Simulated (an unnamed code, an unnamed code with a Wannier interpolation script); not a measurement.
# CaTiO3 (I4/mcm): quasiparticle bands by Wannier interpolation, part 2 of 2

Aim: the G0W0 bands of CaTiO3 (I4/mcm) along the symmetry lines, with the gap off the mesh.

unnamed code; LDA, Wannier functions and G0W0, plane waves, PAW. Known limits of the many-body steps: not at the basis limit.

So far. Step 2 (LDA bands): The gap is indirect, with the least direct gap 0.003 eV higher. Step 3 (Wannier functions (O:2p Ti:3d) on 8×8×8): Near the gap the model misses directly solved bands by 0.4 meV r.m.s. and by 6 meV at most in the window tested. This tests the starting bands, not the corrections carried with them.

### 4. G0W0 at every point of the mesh: 4×4×4 mesh, 490 empty bands, screening to 150 eV

Now the one-shot GW correction: screening in the RPA, then the self-energy of the levels asked for.

This step: G0W0 on LDA, plane waves, PAW.

File input.yaml:

```yaml
crystal:
  lattice:
    - [-2.7492, 2.7492, 3.8914]
    - [2.7492, -2.7492, 3.8914]
    - [2.7492, 2.7492, -3.8914]
  atoms:
    - { symbol: Ca, position: [0.75, 0.25, 0.5] }
    - { symbol: Ca, position: [0.25, 0.75, 0.5] }
    - { symbol: Ti, position: [0.0, 0.0, 0.0] }
    - { symbol: Ti, position: [0.5, 0.5, 0.0] }
    - { symbol: O, position: [0.25, 0.25, 0.0] }
    - { symbol: O, position: [0.75, 0.75, 0.0] }
    - { symbol: O, position: [0.7284, 0.2284, 0.9568] }
    - { symbol: O, position: [0.2284, 0.2716, 0.5] }
    - { symbol: O, position: [0.2716, 0.7716, 0.0432] }
    - { symbol: O, position: [0.7716, 0.7284, 0.5] }
kpoints:
  mp_grid: { grid: [4, 4, 4] }
hamiltonian:
  xc: lda
scf:
  occupations: { method: fixed }
gw:
  n_empty_bands: 490
  ecut_chi: 150.0
  qp_bands: [v18, c9]
  screening: { model: contour_deformation }
```

Started as:

```bash
> dft run input.yaml --threads 3 --pin off --max-ram 92160MiB --backend cuda --events-out ev --progress --plain --runs-dir out --devices 1 --max-vram 13GiB
```

Numbers of over 12 decimals in the logs are rounded to 6 here.

What it wrote:

```text
GPUs: using 1 of 1 available (devices: 1).
[...]
GPU FFT provider: cuFFT
GPU libraries: cuBLAS 13.8.2, cuFFT 12.4.0, cuSOLVER 12.3.4
Crystal: 10 atoms, lattice volume = 117.646 Å³
Basis set: ecut = 420 eV, 2277 PW (Γ)
Bands: 50, of which v1, the nominal top of the filled ones, is band 40 counted from 1 (39 counted from 0)
Symmetry: 16 space group operations
[...]
k-points: 13 of 64
[...]
GPU buffer pool allocated for 64000 grid points (all kernels)
[...]
SCF iter   1: F=—  HF=-11794.517467 eV  |F-HF|=—  |Δ(HF+E_count)|=         —  Δρ=2.01e-2  dr2=4.54e-1  ethr=1.77e-3  ⟨swp⟩=4.3  Hψ=2353  notcnv=0  defer=78
[...]
SCF iter   8: F=-11794.417908 eV  HF=-11794.417908 eV  |F-HF|=4.80e-8  |Δ(HF+E_count)|=   2.11e-7  Δρ=8.11e-6  dr2=6.93e-8  ethr=1.25e-10  ⟨swp⟩=12.3  Hψ=3086  notcnv=0
SCF 1 converged in 8 iterations: F = -11794.417908 eV  dr2 = 6.93e-8
[...]
G₀W₀ screening: q 1/13
[... further progress lines ...]
[...]
SCF converged after 8 iterations
Free energy (F): -11794.417908 eV
[...]
Internal energy: -11794.417908 eV  (E = F + TS)
E sigma→0 (E₀):  -11794.417908 eV
Fermi energy:    8.580790 eV
[...]
--- Band table (eV; the first three rows and the last of 13) ---
  k-point 0: bands = [... 36 lower, 8.1753, 8.4555, 8.5808, 8.5808, 10.4410, 10.4410, 10.4471, 12.6974, ... 6 higher]
  k-point 1: bands = [... 36 lower, 7.9114, 7.9646, 7.9704, 8.5654, 10.5097, 11.4818, 11.5058, 12.5404, ... 6 higher]
  k-point 2: bands = [... 36 lower, 6.8943, 7.8759, 7.8907, 8.5274, 10.5910, 12.3128, 12.3258, 12.3304, ... 6 higher]
  k-point 12: bands = [... 36 lower, 6.8809, 7.9211, 7.9211, 8.4661, 10.6200, 12.2822, 12.2822, 12.4746, ... 6 higher]
--- G₀W₀: contour deformation, 7 samples at zero and on the imaginary axis and 3 off it, 64 q-points, 490 empty bands' worth ---
  eigenvalues of the whole cell's RPA ε∞ on this k-mesh (on a slab, of 1 + 4πα/V) = 6.4020, 6.4020, 6.4385; static W/v taken at q = 0 is 0.155906
  bands read: the sum over 530 bands ends inside a degenerate multiplet in 1 slot, whose members it reads at an even weight; the widest, k=8: bands 530 to 531 (counted from 1) at 1/2 each
  `?` marks the rows in doubt; gw_qp.tsv's column doubts and the gw_qp event give each row's grounds
    ik  band        ε_KS         Σx   Σc(E_QP)       V_xc       Z   E_QP_lin       E_QP  E_QP is
     0    23      3.9730   -25.1875     5.7565   -19.0292  0.6593     3.5637     3.5712  root
     0    24      4.2942   -23.0020     5.2139   -17.5781  0.6162     4.0830     4.0843  root
     0    25      4.2942   -23.0020     5.2139   -17.5781  0.6162     4.0830     4.0843  root
     0    26      4.3086   -23.0054     5.2296   -17.5744  0.6104     4.1040     4.1072  root
     0    27      4.3824   -25.9782     4.9597   -20.9018  0.6724     4.2656     4.2658  root
     0    28      4.4027   -25.9214     4.9432   -20.8626  0.6703     4.2869     4.2871  root
     0    29      5.5610   -24.8852     5.1753   -19.2937  0.6726     5.1400     5.1449  root
     0    30      5.5709   -24.8444     5.1623   -19.2666  0.6723     5.1501     5.1554  root
     0    31      5.5709   -24.8444     5.1623   -19.2666  0.6723     5.1501     5.1554  root
     0    32      7.4415   -24.8111     4.6018   -19.8693  0.7016     7.0985     7.1015  root
     0    33      7.4827   -24.8543     4.5874   -19.9299  0.7024     7.1428     7.1457  root
     0    34      7.4827   -24.8543     4.5874   -19.9299  0.7024     7.1428     7.1457  root
     0    35      8.1616   -26.2765     4.3669   -21.6299  0.7226     7.8804     7.8819  root
     0    36      8.1753   -26.2097     4.3497   -21.5831  0.7224     7.8970     7.8984  root
[...]
6    48     14.3947    -8.9922    -5.7761   -16.6406  0.7643    16.3627    16.2669  root ?
[...]
9    49     14.6042    -9.5529    -5.7297   -17.1930  0.7603    16.6024    16.5146  root ?
[...]
10    49     14.4802    -9.2407    -5.9066   -17.0129  0.7608    16.4454    16.3458  root ?
[...]
12    44     12.4746   -14.7683    -7.4808   -23.6438  0.6836    13.9439    13.8692  root
    12    45     12.4746   -14.7683    -7.4808   -23.6438  0.6836    13.9439    13.8692  root
    12    46     12.5772   -14.1110    -7.6608   -23.3079  0.6994    14.1952    14.1134  root
    12    47     13.1899   -15.5448    -7.3642   -24.5066  0.7063    14.8693    14.7876  root
    12    48     13.9591   -15.7299    -7.0322   -24.3598  0.7149    15.6331    15.5568  root
    12    49     14.5827    -8.7304    -5.6380   -16.2655  0.7744    16.5726    16.4798  root ?
```

Run time: 38 s. Hardware: 1 × NVIDIA H100 80GB HBM3 (shared by 6 runs) with 3 threads of AMD EPYC 7R13 (Zen 3), shared host; peak memory 1.7 GiB; 55 s of CPU time.

Numbers from this step:

| Item | Value |
| --- | --- |
| bands summed | 530 |
| RPA ε∞ on this mesh (eigenvalues) | 6.402, 6.402, 6.439 |
| plane waves in the screening matrix | 531 |
| q-points in the mesh | 64 |
| G0W0 gap on the mesh | 3.563 eV |
| k of the valence top | 0, 0, 0 |
| k of the conduction bottom | 0, 0, 0 |
| starting gap on the mesh | 1.860 eV |
| Z at the valence top | 0.7140 |
| Z at the conduction bottom | 0.7365 |
| least direct G0W0 gap on the computed points | 3.563 eV |

The gap on the mesh goes from 1.86 eV to 3.56 eV, a correction of +1.70 eV. Between the two edge states, bare exchange in place of the xc potential would open the gap by 12.63 eV, and correlation takes back 10.93 eV.

### 5. Interpolating the corrections

A script adds the corrections, carried to the Wannier functions and back, to the LDA levels, along the path and on a 13×13×13 mesh.

* G0W0 gap over the zone: 3.563 eV
* valence top at: Γ
* conduction bottom at: Γ
* starting gap over the zone: 1.860 eV
* least direct G0W0 gap: 3.563 eV
* G0W0 gap on the mesh: 3.563 eV
* valence width, start: 4.806 eV
* valence width, G0W0: 4.750 eV
* gap by a rigid shift: 3.563 eV

Levels solved directly plus the interpolated quasiparticle correction. Limits: finite bands, cutoff and mesh. The quasiparticle bands at the labelled points (eV, zero at the valence-band top of each set):

| point | band 37 | band 38 | band 39 | band 40 | band 41 | band 42 | band 43 | band 44 |
| --- | --- | --- | --- | --- | --- | --- | --- | --- |
| Γ | -0.42 | -0.14 | 0.00 | 0.00 | 3.56 | 3.56 | 3.58 | 5.94 |
| halfway | -0.71 | -0.64 | -0.63 | -0.03 | 3.65 | 4.55 | 4.57 | 5.66 |
| X | -1.81 | -0.74 | -0.72 | -0.06 | 3.74 | 5.39 | 5.40 | 5.42 |
| halfway | -1.41 | -1.12 | -0.92 | -0.21 | 4.03 | 5.25 | 5.40 | 5.41 |
| P | -1.33 | -1.33 | -0.67 | -0.67 | 4.66 | 4.66 | 5.41 | 5.41 |
| halfway | -1.16 | -1.16 | -0.66 | -0.66 | 4.75 | 4.75 | 5.25 | 5.25 |
| N | -0.88 | -0.88 | -0.64 | -0.64 | 4.98 | 4.98 | 5.05 | 5.05 |
| halfway | -0.80 | -0.40 | -0.40 | -0.22 | 4.06 | 4.14 | 4.16 | 5.73 |
| Γ | -0.42 | -0.14 | 0.00 | 0.00 | 3.56 | 3.56 | 3.58 | 5.94 |
| halfway | -0.70 | -0.59 | -0.59 | -0.13 | 3.67 | 4.56 | 4.56 | 5.70 |
| M | -1.83 | -0.69 | -0.69 | -0.13 | 3.77 | 5.35 | 5.35 | 5.55 |
| halfway | -1.66 | -0.92 | -0.77 | -0.19 | 3.92 | 5.31 | 5.31 | 5.52 |
| S | -1.49 | -1.23 | -0.94 | -0.35 | 4.27 | 5.15 | 5.20 | 5.49 |
| jump to S0 | -1.49 | -1.23 | -0.94 | -0.35 | 4.27 | 5.15 | 5.20 | 5.49 |
| halfway | -0.84 | -0.62 | -0.55 | -0.27 | 4.17 | 4.29 | 4.54 | 5.49 |
| Γ | -0.42 | -0.14 | 0.00 | 0.00 | 3.56 | 3.56 | 3.58 | 5.94 |
| jump to X | -1.81 | -0.74 | -0.72 | -0.06 | 3.74 | 5.39 | 5.40 | 5.42 |
| halfway | -1.38 | -1.08 | -0.92 | -0.21 | 4.02 | 5.22 | 5.40 | 5.42 |
| R | -1.33 | -1.30 | -0.67 | -0.66 | 4.63 | 4.67 | 5.38 | 5.47 |
| jump to G | -1.33 | -1.30 | -0.67 | -0.66 | 4.63 | 4.67 | 5.38 | 5.47 |
| halfway | -1.38 | -1.07 | -0.88 | -0.25 | 4.06 | 5.18 | 5.35 | 5.49 |
| M | -1.83 | -0.69 | -0.69 | -0.13 | 3.77 | 5.35 | 5.35 | 5.55 |

The same for LDA:

| point | band 37 | band 38 | band 39 | band 40 | band 41 | band 42 | band 43 | band 44 |
| --- | --- | --- | --- | --- | --- | --- | --- | --- |
| Γ | -0.41 | -0.13 | 0.00 | 0.00 | 1.86 | 1.86 | 1.86 | 4.11 |
| X | -1.69 | -0.71 | -0.69 | -0.06 | 2.01 | 3.73 | 3.74 | 3.75 |
| P | -1.30 | -1.30 | -0.64 | -0.64 | 2.99 | 2.99 | 3.74 | 3.74 |
| N | -0.86 | -0.86 | -0.59 | -0.59 | 3.29 | 3.29 | 3.36 | 3.36 |
| Γ | -0.41 | -0.13 | 0.00 | 0.00 | 1.86 | 1.86 | 1.86 | 4.11 |
| M | -1.70 | -0.66 | -0.66 | -0.12 | 2.04 | 3.70 | 3.70 | 3.89 |
| S | -1.44 | -1.20 | -0.93 | -0.31 | 2.58 | 3.48 | 3.54 | 3.83 |
| S0 | -1.44 | -1.20 | -0.93 | -0.31 | 2.58 | 3.48 | 3.54 | 3.83 |
| Γ | -0.41 | -0.13 | 0.00 | 0.00 | 1.86 | 1.86 | 1.86 | 4.11 |
| X | -1.69 | -0.71 | -0.69 | -0.06 | 2.01 | 3.73 | 3.74 | 3.75 |
| R | -1.30 | -1.27 | -0.64 | -0.63 | 2.96 | 3.00 | 3.71 | 3.82 |
| G | -1.30 | -1.27 | -0.64 | -0.63 | 2.96 | 3.00 | 3.71 | 3.82 |
| M | -1.70 | -0.66 | -0.66 | -0.12 | 2.04 | 3.70 | 3.70 | 3.89 |

Corrections by starting level (eV, on the run's own energy scale, so only their differences matter):

| start | correction |
| --- | --- |
| -4.81 | −0.20 |
| -4.20 | −0.12 |
| -3.96 | −0.29 |
| -3.42 | −0.37 |
| -3.03 | −0.25 |
| -2.77 | −0.38 |
| -1.87 | −0.33 |
| -1.57 | −0.32 |
| -1.01 | −0.29 |
| -0.66 | −0.29 |
| -0.05 | −0.27 |
| 1.86 | +1.44 |
| 3.00 | +1.41 |
| 3.70 | +1.40 |
| 4.04 | +1.40 |
| 5.07 | +1.58 |
| 6.33 | +1.99 |

### 6. Summary of results

| Item | Value |
| --- | --- |
| LDA gap | 1.86 eV |
| G0W0 gap over the zone | 3.56 eV, direct |
| least direct G0W0 gap, in the model | 3.56 eV |
| GW settings | 4×4×4 mesh, 490 empty bands, screening to 150 eV |
| known limits | not at the basis limit |

In words: The Wannier model follows the LDA bands to under 1 meV r.m.s. near the gap. The G0W0 gap over the zone is 3.56 eV, direct, from Γ to Γ; on the mesh alone it is 3.56 eV, nearly the same. The valence width in the model goes from 4.81 eV to 4.75 eV. Bands and cutoff are finite, so the gap is not at the basis limit. The miss can reach some tenths of an eV and take either sign; the mesh is an error of its own. Above the frozen window of the model the interpolated levels need not meet the computed ones, even at points of the mesh.

[Paths, hosts, dates, memory and timing lines, banners, echoed tables and standing remarks are left out of the program output.]

[Logs are printed without paths, hosts, clocks, repeated set-up lines and the standing remarks that a program may print on its own settings, such as how far it seeks lower states.]

[Runs of the session that timed out or met a known fault of the program may be left out.]

[Hosts, paths, dates, database ids (printed as entryN), source tags and the programs' standing remarks are cut or masked in the printed files.]
